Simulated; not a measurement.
# Preparing LuVO4 (I4_1/amd) as a host crystal

Before any defect goes in: LuVO4 (I4_1/amd) at rest, and how it screens a charge.

Method: plane-wave PAW DFT, r2SCAN; relaxation of the host's cell and atoms; PAW set soft_1, in the first sound run; inputs show where later runs differ.

Most raw output is cut from this account.

## Step 1: Set-up

Symmetry: I4_1/amd, No. 141, tetragonal system. Conventional cell: a = 6.974 Å, b = 6.974 Å, c = 6.209 Å, α = 90.00°, β = 90.00°, γ = 90.00°. Nearest to Lu lie 8 O at 2.22 to 2.39 Å. Nearest to V lie 4 O at 1.71 Å. Nearest to O lie 1 V at 1.71 Å and 2 Lu at 2.22 to 2.39 Å. Farther neighbours and most contacts between anions are not listed.

## Step 2: Host cell relaxation

Lattice and positions are set free, within the symmetry that the program keeps.

File cell/input.yaml:

```yaml
crystal:
  lattice:
    - [-3.4871943, 3.4871943, 3.1042865]
    - [3.4871943, -3.4871943, 3.1042865]
    - [3.4871943, 3.4871943, -3.1042865]
  atoms:
    - { symbol: Lu, position: [0.75, 0.25, 0.5] }
    - { symbol: Lu, position: [0.0, 0.0, 0.0] }
    - { symbol: V, position: [0.5, 0.5, 0.0] }
    - { symbol: V, position: [0.25, 0.75, 0.5] }
    - { symbol: O, position: [0.0725755, 0.76080109, 0.68822559] }
    - { symbol: O, position: [0.13434991, 0.3225755, 0.81177441] }
    - { symbol: O, position: [0.51080109, 0.3225755, 0.18822559] }
    - { symbol: O, position: [0.0725755, 0.38434991, 0.31177441] }
    - { symbol: O, position: [0.61565009, 0.9274245, 0.68822559] }
    - { symbol: O, position: [0.6774245, 0.48919891, 0.81177441] }
    - { symbol: O, position: [0.6774245, 0.86565009, 0.18822559] }
    - { symbol: O, position: [0.23919891, 0.9274245, 0.31177441] }
basis:
  ecutwfc: 500
  xc_grid: 2
hamiltonian:
  xc: r2scan
  pseudopotentials: { kind: paw, paw: { folder: soft_1 } }
kpoints:
  mp_grid: { grid: [6, 6, 6] }
scf:
  occupations: { method: fixed }
  max_iter: 100
relax:
  f_tol: 0.005
  max_steps: 60
  cell: {}
output:
  forces: true
  stress: true
checkpoint:
  write: "../cell.run"
  compress: false
  write_wavefunctions: false
  write_every: 100000
```

Run with:

```bash
dft run input.yaml --threads 8 --pin off --max-ram 15073MiB --backend cpu --events-out ev --progress --plain --runs-dir out
```

Wall time 31 s (8 threads of Arm Neoverse V1, shared host); peak memory 1.2 GiB; 3.8 min of CPU time.

Step by step:

| step | energy less that of the first step (eV) | largest force component (eV/Å) | pressure (GPa) | volume (Å³) |
| --- | --- | --- | --- | --- |
| 1 | 0.0000 | 0.4375 | 0.51 | 151.00 |
| 2 | -0.0330 | 0.0309 | -1.17 | 153.93 |
| 3 | -0.0398 | 0.0245 | -0.23 | 153.07 |
| 4 | -0.0401 | 0.0023 | 0.01 | 152.92 |
| 5* | -0.0417 | 0.0024 | 0.00 | 152.92 |

Relaxation steps marked * repeat the geometry before them on a plane-wave basis chosen anew for their cell, so energy and pressure can jump there.

Forces are held to the 16 operations that the run works with; a distortion that breaks them can't arise in this run.

```
conventional cell, symmetrised  before  after  change
                         a (Å)   6.974  7.015  +0.6 %
                         b (Å)   6.974  7.015  +0.6 %
                         c (Å)   6.209  6.215  +0.1 %
              volume (Å³/atom)   12.58  12.74  +1.3 %
```

The atoms that moved most (Å, as changes of fractional coordinates times the final cell):

```csv
atom,dx,dy,dz,length
O9,0.000,-0.009,-0.013,0.016
O5,-0.009,0.000,0.013,0.016
O10,0.009,0.000,-0.013,0.016
O6,0.000,0.009,0.013,0.016
O12,0.000,0.009,-0.013,0.016
O8,0.009,0.000,0.013,0.016
O11,-0.009,0.000,-0.013,0.016
O7,0.000,-0.009,0.013,0.016
```

Numbers from this step:

```yaml
pressure: 0.004126 GPa
```

The relaxation ends with a largest force component of 0.0024 eV/Å and a pressure of 0.00 GPa.

## Step 3: Dielectric tensors of the host

The response to a uniform electric field gives the electronic dielectric tensor.

This step: plane-wave PAW DFPT, PBEsol; dielectric tensors, Born charges and zone-centre modes of the host; PAW set soft_1.

File eps/input.yaml:

```yaml
crystal:
  lattice:
    - [-3.5075728836, 3.5075728836, 3.1073806866]
    - [3.5075728836, -3.5075728836, 3.1073806866]
    - [3.5075728836, 3.5075728836, -3.1073806866]
  atoms:
    - { symbol: Lu, position: [0.75, 0.25, 0.5] }
    - { symbol: Lu, position: [0.0, 0.0, 0.0] }
    - { symbol: V, position: [0.5, 0.5, 0.0] }
    - { symbol: V, position: [0.25, 0.75, 0.5] }
    - { symbol: O, position: [0.0746672597, 0.7615447597, 0.6868775] }
    - { symbol: O, position: [0.1377897596, 0.3246672597, 0.8131225] }
    - { symbol: O, position: [0.5115447597, 0.3246672597, 0.1868775] }
    - { symbol: O, position: [0.0746672597, 0.3877897596, 0.3131225] }
    - { symbol: O, position: [0.6122102404, 0.9253327403, 0.6868775] }
    - { symbol: O, position: [0.6753327403, 0.4884552403, 0.8131225] }
    - { symbol: O, position: [0.6753327403, 0.8622102404, 0.1868775] }
    - { symbol: O, position: [0.2384552403, 0.9253327403, 0.3131225] }
basis:
  ecutwfc: 420
hamiltonian:
  xc: pbesol
  pseudopotentials: { kind: paw, paw: { folder: soft_1 }, xc_functional: pbe }
kpoints:
  mp_grid: { grid: [5, 5, 5] }
scf:
  occupations: { method: fixed }
  max_iter: 100
phonons:
  method: dfpt
  dielectric: true
  rigid_motions: translations
```

Wall time 3.9 min (8 threads); peak memory 3.5 GiB; 29 min of CPU time.

Electronic dielectric tensor:

```
4.18 0.00 0.00
0.00 4.18 0.00
0.00 0.00 5.02
```

Static dielectric tensor:

```
10.08  0.00  0.00
 0.00 10.08  0.00
 0.00  0.00 17.57
```

The principal values of the electronic dielectric tensor are 4.18, 4.18 and 5.02. The principal values of the static dielectric tensor are 10.08, 10.08 and 17.57.

## Step 4: Primitive cell on a dense mesh

A dense mesh gives the host's converged energy, against which the supercell's sampling is tested.

This step: plane-wave PAW DFT, r2SCAN; single point of the host's primitive cell on a dense mesh; PAW set soft_1.

dense/input.yaml, as its differences from eps/input.yaml of step 3:

```diff
@@ -19,14 +19,11 @@
 basis:
-  ecutwfc: 420
+  ecutwfc: 500
+  xc_grid: 2
 hamiltonian:
-  xc: pbesol
-  pseudopotentials: { kind: paw, paw: { folder: soft_1 }, xc_functional: pbe }
+  xc: r2scan
+  pseudopotentials: { kind: paw, paw: { folder: soft_1 } }
 kpoints:
-  mp_grid: { grid: [5, 5, 5] }
+  mp_grid: { grid: [6, 6, 6] }
 scf:
-  occupations: { method: fixed }
-  max_iter: 100
-phonons:
-  method: dfpt
-  dielectric: true
-  rigid_motions: translations
+  occupations: { method: fermi_dirac, width: 0.01 }
+  max_iter: 80
```

Wall time 6.5 s (8 threads); peak memory 1.2 GiB; 50 s of CPU time.

## Step 5: Self-consistent run

This step: plane-wave PAW DFT, r2SCAN; single point of the defect-free supercell, a test of its k-points; PAW set soft_1.

System of this step: LuVO4 (I4_1/amd). The structure is tetragonal, space group I4_1/amd (No. 141). Conventional cell: a = 7.015 Å, b = 7.015 Å, c = 6.215 Å, α = 90.00°, β = 90.00°, γ = 90.00°. Nearest to Lu lie 8 O at 2.25 to 2.41 Å. Nearest to V lie 4 O at 1.70 Å. Nearest to O lie 1 V at 1.70 Å and 2 Lu at 2.25 to 2.41 Å. Farther neighbours and most contacts between anions are not listed.

File pristine.sampling/input.yaml:

```yaml
crystal:
  lattice:
    - [7.0151457672, 0.0, 0.0]
    - [0.0, 7.0151457672, 0.0]
    - [0.0, 0.0, 6.2147613731]
  atoms:
    - { symbol: Lu, position: [0.0, 0.5, 0.25] }
    - { symbol: Lu, position: [0.5, 0.0, 0.75] }
    - { symbol: Lu, position: [0.0, 0.0, 0.0] }
    - { symbol: Lu, position: [0.5, 0.5, 0.5] }
    - { symbol: V, position: [0.0, 0.0, 0.5] }
    - { symbol: V, position: [0.5, 0.5, 0.0] }
    - { symbol: V, position: [0.0, 0.5, 0.75] }
    - { symbol: V, position: [0.5, 0.0, 0.25] }
    - { symbol: O, position: [0.1868775, 0.5, 0.5746672597] }
    - { symbol: O, position: [0.6868775, 0.0, 0.0746672597] }
    - { symbol: O, position: [0.0, 0.8131225, 0.3246672597] }
    - { symbol: O, position: [0.5, 0.3131225, 0.8246672597] }
    - { symbol: O, position: [0.0, 0.1868775, 0.3246672597] }
    - { symbol: O, position: [0.5, 0.6868775, 0.8246672597] }
    - { symbol: O, position: [0.3131225, 0.0, 0.0746672597] }
    - { symbol: O, position: [0.8131225, 0.5, 0.5746672597] }
    - { symbol: O, position: [0.0, 0.6868775, 0.9253327403] }
    - { symbol: O, position: [0.5, 0.1868775, 0.4253327403] }
    - { symbol: O, position: [0.3131225, 0.5, 0.1753327403] }
    - { symbol: O, position: [0.8131225, 0.0, 0.6753327403] }
    - { symbol: O, position: [0.1868775, 0.0, 0.6753327403] }
    - { symbol: O, position: [0.6868775, 0.5, 0.1753327403] }
    - { symbol: O, position: [0.0, 0.3131225, 0.9253327403] }
    - { symbol: O, position: [0.5, 0.8131225, 0.4253327403] }
basis:
  ecutwfc: 500
  xc_grid: 2
hamiltonian:
  xc: r2scan
  pseudopotentials: { kind: paw, paw: { folder: soft_1 } }
kpoints:
  mp_grid: { grid: [1, 1, 1], shift: [0.25, 0.25, 0.25] }
scf:
  occupations: { method: fermi_dirac, width: 0.01 }
  max_iter: 80
```

It took 2.4 s on 8 threads; peak memory 0.76 GiB; 15 s of CPU time.

This step gave:

```yaml
energy_over_dense_mesh: -2.00e-4 eV/atom
```

## Step 6: Defect free supercell relaxed from its symmetric sites

This cell, the one that will hold the defects, is built from the relaxed host. Its coarser k-points can move the atoms a little, so it is relaxed from the symmetric sites, as the reference for the test of stability.

This step: plane-wave PAW DFT, r2SCAN; relaxation of the defect-free supercell from its symmetric sites; PAW set soft_1.

pristine.symmetric/input.yaml, as its differences from pristine.sampling/input.yaml of step 5:

```diff
@@ -41 +41,12 @@
   max_iter: 80
+output:
+  forces: true
+relax:
+  f_tol: 0.01
+  max_steps: 60
+  escape_saddle: false
+checkpoint:
+  write: "../pristine.symmetric.run"
+  compress: false
+  write_wavefunctions: false
+  write_every: 100000
```

Elapsed: 9.1 s, on 8 threads; peak memory 0.76 GiB.

Relaxation path:

```csv
step,energy less that of the first step (eV),largest force component (eV/Å)
1,0.0000,0.0462
2,-0.0015,0.0144
3,-0.0021,0.0232
4,-0.0022,0.0183
5,-0.0023,0.0028
6,-0.0023,0.0028
```

The run keeps the 8 symmetry operations that it works with, so distortions that break them were not tested.

The atoms that moved most (Å):

```
atom      dx      dy      dz  length
 O24  -0.008  -0.003  -0.007   0.011
  O9   0.003   0.008   0.007   0.011
 O13   0.008   0.003   0.007   0.011
 O10   0.003   0.008   0.007   0.011
 O19  -0.003  -0.008  -0.007   0.011
 O14   0.008   0.003   0.007   0.011
 O20  -0.003  -0.008  -0.007   0.011
 O23  -0.008  -0.003  -0.007   0.011
```

Final coordinates:

```xyz
24
Lattice="7.0151 0.0000 0.0000 0.0000 7.0151 0.0000 0.0000 0.0000 6.2148" Properties=species:S:1:pos:R:3 pbc="T T T"
Lu   -0.0005    3.5080    1.5537
Lu    3.5071    0.0005    4.6611
Lu    0.0005   -0.0005    0.0000
Lu    3.5080    3.5071    3.1074
V     0.0015   -0.0015    3.1074
V     3.5091    3.5061    0.0000
V    -0.0015    3.5091    4.6611
V     3.5061    0.0015    1.5537
O     1.3138    3.5151    3.5789
O     4.8213    0.0075    0.4715
O     0.0054    5.7072    2.0101
O     3.5130    2.1997    5.1175
O     0.0075    1.3138    2.0252
O     3.5151    4.8213    5.1326
O     2.1997    0.0054    0.4564
O     5.7072    3.5130    3.5638
O    -0.0054    4.8155    5.7583
O     3.5022    1.3079    2.6509
O     2.1938    3.5001    1.0822
O     5.7014   -0.0075    4.1896
O     1.3079   -0.0054    4.2046
O     4.8155    3.5022    1.0973
O    -0.0075    2.1938    5.7433
O     3.5001    5.7014    2.6359
```

First to last step the energy falls by 0.002 eV; the largest move, 0.011 Å, is that of O24 and 7 other atoms alike.

## Step 7: Defect free supercell relaxed from displaced atoms

This step: plane-wave PAW DFT, r2SCAN; relaxation of the defect-free supercell from random displacements, a test of the host's stability; PAW set soft_1.

pristine.rattled/input.yaml, as its differences from pristine.symmetric/input.yaml of step 6:

```diff
@@ -45,6 +45,6 @@
   f_tol: 0.01
-  max_steps: 60
-  escape_saddle: false
+  max_steps: 120
+  random_displacement: { amplitude: 0.08, seed: 457 }
 checkpoint:
-  write: "../pristine.symmetric.run"
+  write: "../pristine.rattled.run"
   compress: false
```

Run time: 21 s. Hardware: 8 threads; peak memory 0.76 GiB; 2.5 min of CPU time.

Relaxation path:

| step | energy less that of the first step (eV) | largest force component (eV/Å) |
| --- | --- | --- |
| 1 | 0.0000 | 3.9567 |
| 2 | -0.6747 | 1.4741 |
| 3 | -0.9111 | 0.0651 |
| 4 | -0.9101 | 0.0796 |
| 5 | -0.9122 | 0.0238 |
| 6 | -0.9124 | 0.0173 |
| 7 | -0.9124 | 0.0062 |

Relaxation step 4 was tried and not accepted.

The atoms that moved most (Å, from the sites as typed, ahead of the random displacement, the mean shift of all atoms taken out):

```
atom      dx      dy      dz  length
 O24  -0.008  -0.003  -0.009   0.012
 O10   0.003   0.009   0.008   0.012
 O14   0.008   0.004   0.007   0.012
 O20  -0.003  -0.008  -0.007   0.012
 O18  -0.006  -0.003   0.009   0.011
  O9   0.004   0.008   0.007   0.011
 O23  -0.007  -0.004  -0.008   0.011
 O19  -0.003  -0.007  -0.008   0.011
```

Final coordinates:

```
Lu V O
1.0
     7.01515    0.00000    0.00000
     0.00000    7.01515    0.00000
     0.00000    0.00000    6.21476
Lu V O
4 4 16
Direct
  0.00069 0.49997 0.24971
  0.50053 0.00016 0.74972
  0.00071 0.99981 0.99972
  0.50083 0.49996 0.49969
  0.00078 0.99967 0.49974
  0.50094 0.49989 0.99971
  0.00058 0.50011 0.74970
  0.50043 0.00027 0.24972
  0.18807 0.50108 0.57555
  0.68796 0.00118 0.07566
  0.00136 0.81347 0.32307
  0.50151 0.31365 0.82318
  0.00169 0.18718 0.32569
  0.50187 0.68735 0.82556
  0.31424 0.00082 0.07309
  0.81433 0.50070 0.57318
  0.99998 0.68631 0.92629
  0.49978 0.18641 0.42650
  0.31340 0.49891 0.17379
  0.81331 0.99876 0.67390
  0.18704 0.99908 0.67624
  0.68713 0.49916 0.17632
  0.99966 0.31258 0.92379
  0.49954 0.81270 0.42365
```

The relaxation ends 38 meV an atom lower than the displaced start, with a largest force component of 0.0062 eV/Å.

## Step 8: Outcome

| Property | Result |
| --- | --- |
| primitive cell vectors, lengths | 5.853, 5.853, 5.853 Å |
| electronic dielectric constant | principal values (4.18, 4.18, 5.02) |
| static dielectric constant | principal values (10.08, 10.08, 17.57) |
| gap on the k-mesh of the response run (PBEsol) | 2.93 eV |
| supercell relaxed in its symmetry less the displaced and relaxed one | 0.000 eV |
| energy an atom at one point at (¼, ¼, ¼) less that on the dense mesh | 0.000 eV |

Step 7: The energy fell by 0.912 eV from the randomly displaced start; against the sites as typed, O24 ends farthest off, by 0.01 Å, once the mean shift is taken out. The displaced cell ends within 0.01 eV of the symmetric one relaxed in its symmetry, so no lower structure shows in this supercell. The k-mesh can miss the band edges, so this gap is an upper bound at this level. All at zero temperature.

[Logs are printed without paths, hosts, clocks, repeated set-up lines and the standing remarks that a program may print on its own settings, such as how far it seeks lower states.]

[Hosts, paths, dates, database ids (printed as entryN), source tags and the programs' standing remarks are cut or masked in the printed files.]

[Runs of the host that timed out are not shown.]

[For some hosts the program warned that the k-mesh of the response run may be too coarse for force constants and the static dielectric constant; such warnings are not always shown.]
